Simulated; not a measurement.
# Charge state 0 of Na_Al in Al2O3 (R-3c), part 2 of 2

Wanted: the geometry of Na_Al at charge 0 in Al2O3 (R-3c), and the states that it brings. We take a cell of 80 host atoms with 1 Al taken out and 1 Na put in.

Plane-wave PAW DFT, PBEsol; relaxation and single points of a defect supercell.

So far. Step 2 (Geometry, PBEsol): After 60 cycles the residual stands at 1.3, against 0.21 at cycle 31 and a least value of 0.086. The cap of 60 cycles in the input ended the loop.

**4. Single point**

Level of this step: plane-wave PAW DFT, PBEsol; single point of a neutral defect supercell on the structure relaxed with PBEsol; PAW set soft_1.

The relaxed structure is kept and the sampling changed to a 2×2×2 shifted mesh. This run also reports how far each state near the gap is spread.

The sampling is now a 2×2×2 shifted mesh.

q0.point/input.yaml

```yaml
crystal:
  checkpoint: "../q0.relax_smeared.run"
  host: checkpoint
basis:
  ecutwfc: 420
  xc_grid: 2
hamiltonian:
  xc: pbesol
  pseudopotentials: { kind: paw, paw: { folder: soft_1 }, xc_functional: pbe }
kpoints:
  mp_grid: { grid: [2, 2, 2], shift: [0.5, 0.5, 0.5] }
scf:
  occupations: { method: fermi_dirac, width: 0.01 }
  max_iter: 60
output:
  forces: true
  eigenvalues: true
  charged_corrections:
    epsilon: [3.29, 3.29, 3.26]
    static_epsilon: [9.66, 9.66, 11.75]
    defect_position: [0.426023, 0.426023, 0.426023]
  eigenstates: { localisation: true }
  populations: true
  band_densities: [{ bands: [v1, v1] }, { bands: [c1, c1] }]
  write_density: true
  write_potential: true
  volumetric_format: npy
checkpoint:
  read: "../q0.relax_smeared.run"
  write: "../q0.point.run"
  compress: false
  write_wavefunctions: false
  write_every: 100000
```

Started as:

```bash
dft run input.yaml --threads 4 --pin off --max-ram 7536MiB --backend cpu --events-out ev --progress --plain --runs-dir out
```

Numbers of over 12 decimals in the logs are rounded to 6 here.

Output:

```text
[...]
crystal.checkpoint: the structure is that of <dir>, a `relax` run, at its step 7: its result, under pbesol at a charge of 0 e; 80 atoms read, 0 with a starting moment; crystal.structure_sha256 for this input is
[...]
Crystal: 80 atoms, lattice volume = 684.717 Å³
Basis set: ecut = 420 eV, 13355 PW (Γ), exchange–correlation on 144×144×144 points (8 copies of the dense FFT grid, shifted against one another)
Bands: 275, of which v1, the nominal top of the filled ones, is band 195 counted from 1 (194 counted from 0)
Symmetry: 1 space group operations
[...]
k-points: 4 of 8 (time reversal used)
[...]
Stability of the state it starts from, as read at its close in the unpolarized treatment: not read negative (Ritz values of 1 − χ₀K, real part plus size of imaginary part, from 1.1 to 1.3, by its mixing steps under no symmetry)
[...]
iter 1 solved again at ethr=1.64e-5 eV; its pass at ethr=3.10e-3 eV (dr2=6.39e-2 eV) is discarded
[...]
SCF iter   9: F=-44773.500747 eV  HF=-44773.500747 eV  |F-HF|=2.37e-9  |Δ(HF+E_count)|=   1.02e-8  Δρ=7.29e-7  dr2=3.97e-9  ethr=2.56e-11  ⟨swp⟩=14.5  Hψ=7474  notcnv=0
SCF 1 converged in 9 iterations: F = -44773.500747 eV  dr2 = 3.97e-9
[...]
SCF converged after 9 iterations
Free energy (F): -44773.500747 eV
[...]
Internal energy: -44773.484191 eV  (E = F + TS)
E sigma→0 (E₀):  -44773.492469 eV
Entropy (-TS):   -0.016556 eV (-0.207 meV/atom)
Fermi energy:    7.550265 eV
[...]
--- Forces (eV/Å), atoms counted from 1 ---
  atom   1  Al     0.00022390     0.00010878     0.01769105
  atom   2  Na    -0.00203431     0.00144883     0.00304314
  [... 15 atoms left out ...]
  atom  18  O      0.01142387    -0.01998122     0.01969101
  [... 1 atom left out ...]
  atom  20  O     -0.03646554     0.01722569    -0.01202447
  [... 4 atoms left out ...]
  atom  25  O     -0.02125817    -0.00044406     0.01978891
  atom  26  O      0.03334710     0.02329303    -0.01127654
  [... 20 atoms left out ...]
  atom  47  O      0.01001292     0.01915440     0.02020178
  [... 1 atom left out ...]
  atom  49  O      0.00346913    -0.04057907    -0.01117824
  [... 3 atoms left out ...]
  atom  53  Al    -0.00497864     0.03421926     0.03036837
  [... 9 atoms left out ...]
  atom  63  Al    -0.02631392    -0.02371629     0.02936116
  [... 17 atoms left out ...]
  max |Σ_I F_I| component: 1.31e-5 eV/Å
--- Band table (eV) ---
[...]
[... further k-points left out ...]
--- Löwdin populations: 80 sites ---
  site symbol       q [e]
     0     Al      1.7740
     1     Na      8.1563
  [... 15 atoms left out ...]
    17      O      6.7712
  [... 1 atom left out ...]
    19      O      6.7595
  [... 4 atoms left out ...]
    24      O      6.7711
    25      O      6.7595
  [... 20 atoms left out ...]
    46      O      6.7711
  [... 1 atom left out ...]
    48      O      6.7595
  [... 3 atoms left out ...]
    52     Al      1.7601
  [... 9 atoms left out ...]
    62     Al      1.7601
  [... 17 atoms left out ...]
  spilling = 0.007697 (of n_electrons = 390.000000)
--- Band densities, each state counted as filled ---
  window                                       electrons  max residual (eV)  cut levels
  bands: [v1, v1]                               2.000000             1.3e-8           0
  bands: [c1, c1]                               2.000000             1.5e-8           0
```

It took 56 s on 4 threads of Arm Neoverse V2, shared host; peak memory 3.6 GiB; 3.6 min of CPU time.

Under PBEsol at a 2×2×2 shifted mesh the largest force component on this structure is 0.09 eV/Å.

States next to the filling edge at the first k-point, on the run's own zero (eigenstates.tsv). The participation number counts the atoms that a state is spread over, of 80; bands count from 0.

```tsv
spin	band	energy (eV)	occupation	participation	largest share on	share
both	189	7.200	2.00	44.0	O9	0.04
both	190	7.243	2.00	38.2	O9	0.05
both	191	7.433	2.00	17.8	O18	0.12
both	192	7.450	2.00	14.3	O47	0.14
both	193	7.464	2.00	20.1	O25	0.11
both	194	7.566	0.34	17.6	O20	0.11
both	195	7.571	0.22	19.3	O26	0.10
both	196	13.867	0.00	78.3	O38	0.02
both	197	15.332	0.00	77.9	O15	0.02
both	198	16.340	0.00	66.3	Al12	0.02
both	199	16.530	0.00	57.3	O16	0.03
```

Valence electrons by atom (Löwdin), nearest atoms first, with the excess over far atoms of the same element, which can also hold differences between inequivalent host sites (the log counts sites from 0):

```tsv
atom	distance from the centre (Å)	electrons	excess
Na2	0.18	8.156	-
O47	2.11	6.771	0.004
O18	2.11	6.771	0.004
O25	2.11	6.771	0.004
O49	2.11	6.760	-0.008
O26	2.11	6.759	-0.008
O20	2.12	6.760	-0.008
Al1	2.57	1.774	0.030
```

Electrostatic potential energy in the ac plane at fractional y = 0.426, through the centre, with atoms of Na and O and Al within 0.45 Å of it. With pseudopotentials it is smooth inside the atoms' cores, unlike the true potential.

Values in eV, 13 rows by 16 columns, each cell a mean:
```
  6  13  13  11   9  -2   8   2   6  13  13  11   9  -2   8   2
 -2  10  11   7   5   6   0   1  -2  10  11   7   4   5   0   2
  5  11  12   6  -4   2   8   2   5  10  11   5  -4   1   8   2
-16   7  12  -2 -10   3   9 -10 -16   7  12   8  -4   2   8  -9
 -4   3   9   6 -16  -2  12  11  -5   3   9   8 -20 -12  11  11
 13  12   9  11  11   9  10  12  13  11  10  10   6  -4   7  12
 11  13  13  12  12   4 -18  -5  11  13  13  11   9  -3   0   1
  0  12  12   9   9   9 -13 -25  -1  12  12   9   7   2   4   7
 -1  10  11   5  -2   5  10   3   6  11  11   5   0   5   4  -2
 -2  11  12   9  -1  -2   8   2   5  12  12   9  -1  -1   8  -4
-19   1  11   6 -16  -1  10  -1 -21   2  11   6 -16  -1  10   2
 11   9   8  10  -7 -13  11  13   8   7   8  10  -7 -14  10  13
 13  13  11  11   9   0   0   8  13  13  12  11   9   0   0   8
```
Columns run along a (10.3 Å; values clipped at the 3rd and 97th percentile), rows up along c (10.3 Å). Atoms in or near the plane, at fractional coordinates: Na at (0.43, 0.43), O at (0.03, 0.22), O at (0.28, 0.13), Al at (0.42, 0.93), O at (0.03, 0.72), O at (0.25, 0.65), Al at (0.93, 0.43), O at (0.53, 0.21), O at (0.78, 0.13), Al at (0.92, 0.93), O at (0.52, 0.72), O at (0.78, 0.63).

Valence density in the ac plane at fractional y = 0.426, through the centre, with atoms of Na and O and Al within 0.45 Å of it. It is the smooth field of the valence electrons, not physical close to the nuclei.

Ten steps, logarithmic in the rise over the least value, from '0' (0 e/Å³) to '9' (17 e/Å³), each cell a mean:
```
11000122210000110001222110001
11100123321000111101233210000
11110123321100011101133321000
11000112221111111000122221111
21001111111123211000111111223
43101233211234532000122111245
65311355431135664201234321246
66421256642113565311256642124
34421135653101344321246753112
11211012332100012210124554200
00000000111100000000011333210
00000110013441000001111112110
10001221104897300001222110000
11101233212799620001233210000
11111123321268620000233321000
11000112221012310000122221111
21000011111111110000011111223
43100122111134421000122111245
65311234421135653101244321246
66421245652124665311256642124
34421135664211355321246753112
11211013554310123211124554200
00000001233210000110011333210
00000111111110000001111112110
```
Columns run along a (10.3 Å), rows up along c (10.3 Å). Atoms in or near the plane, at fractional coordinates: Na at (0.43, 0.43), O at (0.03, 0.22), O at (0.28, 0.13), Al at (0.42, 0.93), O at (0.03, 0.72), O at (0.25, 0.65), Al at (0.93, 0.43), O at (0.53, 0.21), O at (0.78, 0.13), Al at (0.92, 0.93), O at (0.52, 0.72), O at (0.78, 0.63).

**5. Summary of results**

```
charge                                                                 : 0
total moment                                                           : none, the run has no spin polarisation
energy over the lowest state of this charge, uncorrected               : 0.13 eV
energy gained in the first finished relaxation of this state as set up : 4.43 eV, from the randomly displaced start
largest displacement from the ideal sites                              : 0.27 Å
neighbours of Na2                                                      : O 2.05, O 2.05, O 2.05, O 2.23, O 2.23, O 2.23 Å
move of Na2 off its site                                               : 0.18 Å
states at the filling edge                                             : filled in part
```

What this shows: At charge 0 the cell relaxes by 4.43 eV from its start (a figure that depends in part on that start) in its first finished relaxation; after the last one (PBEsol) atoms stand up to 0.27 Å from the ideal sites. place-levels (PBEsol) holds charge 0 at 2 μB (lowest) and 0 μB (0.13 eV over the lowest), and puts (+1/0) at 0.00 eV (with band filling) and (0/−1) at 0.52 eV above the valence top, with a gap of 6.04 eV. Another run of this charge, with another spin or start, lies 0.13 eV lower under PBEsol at a 2×2×2 shifted mesh, a margin that sampling or further relaxation can turn. The energy fell by 4.434 eV from the randomly displaced start; against the sites as typed, O49 ends farthest off, by 0.27 Å, once the mean shift is taken out. Under PBEsol at a 2×2×2 shifted mesh, some levels at the filling edge are filled in part, under a smearing of 0.01 eV. Fixed occupations did not converge here, and a width of 0.01 eV did. Keep in mind: PBEsol makes the gap too small and tends to spread out bound carriers.

[Logs are printed without paths, hosts, clocks, repeated set-up lines and the standing remarks that a program may print on its own settings, such as how far it seeks lower states.]

[Hosts, paths, dates, database ids (printed as entryN), source tags and the programs' standing remarks are cut or masked in the printed files.]

[A defect's name tells the site on which it was built; relaxed atoms can leave that site.]

[For some hosts the program warned that the k-mesh of the response run may be too coarse for force constants and the static dielectric constant; such warnings are not shown here.]
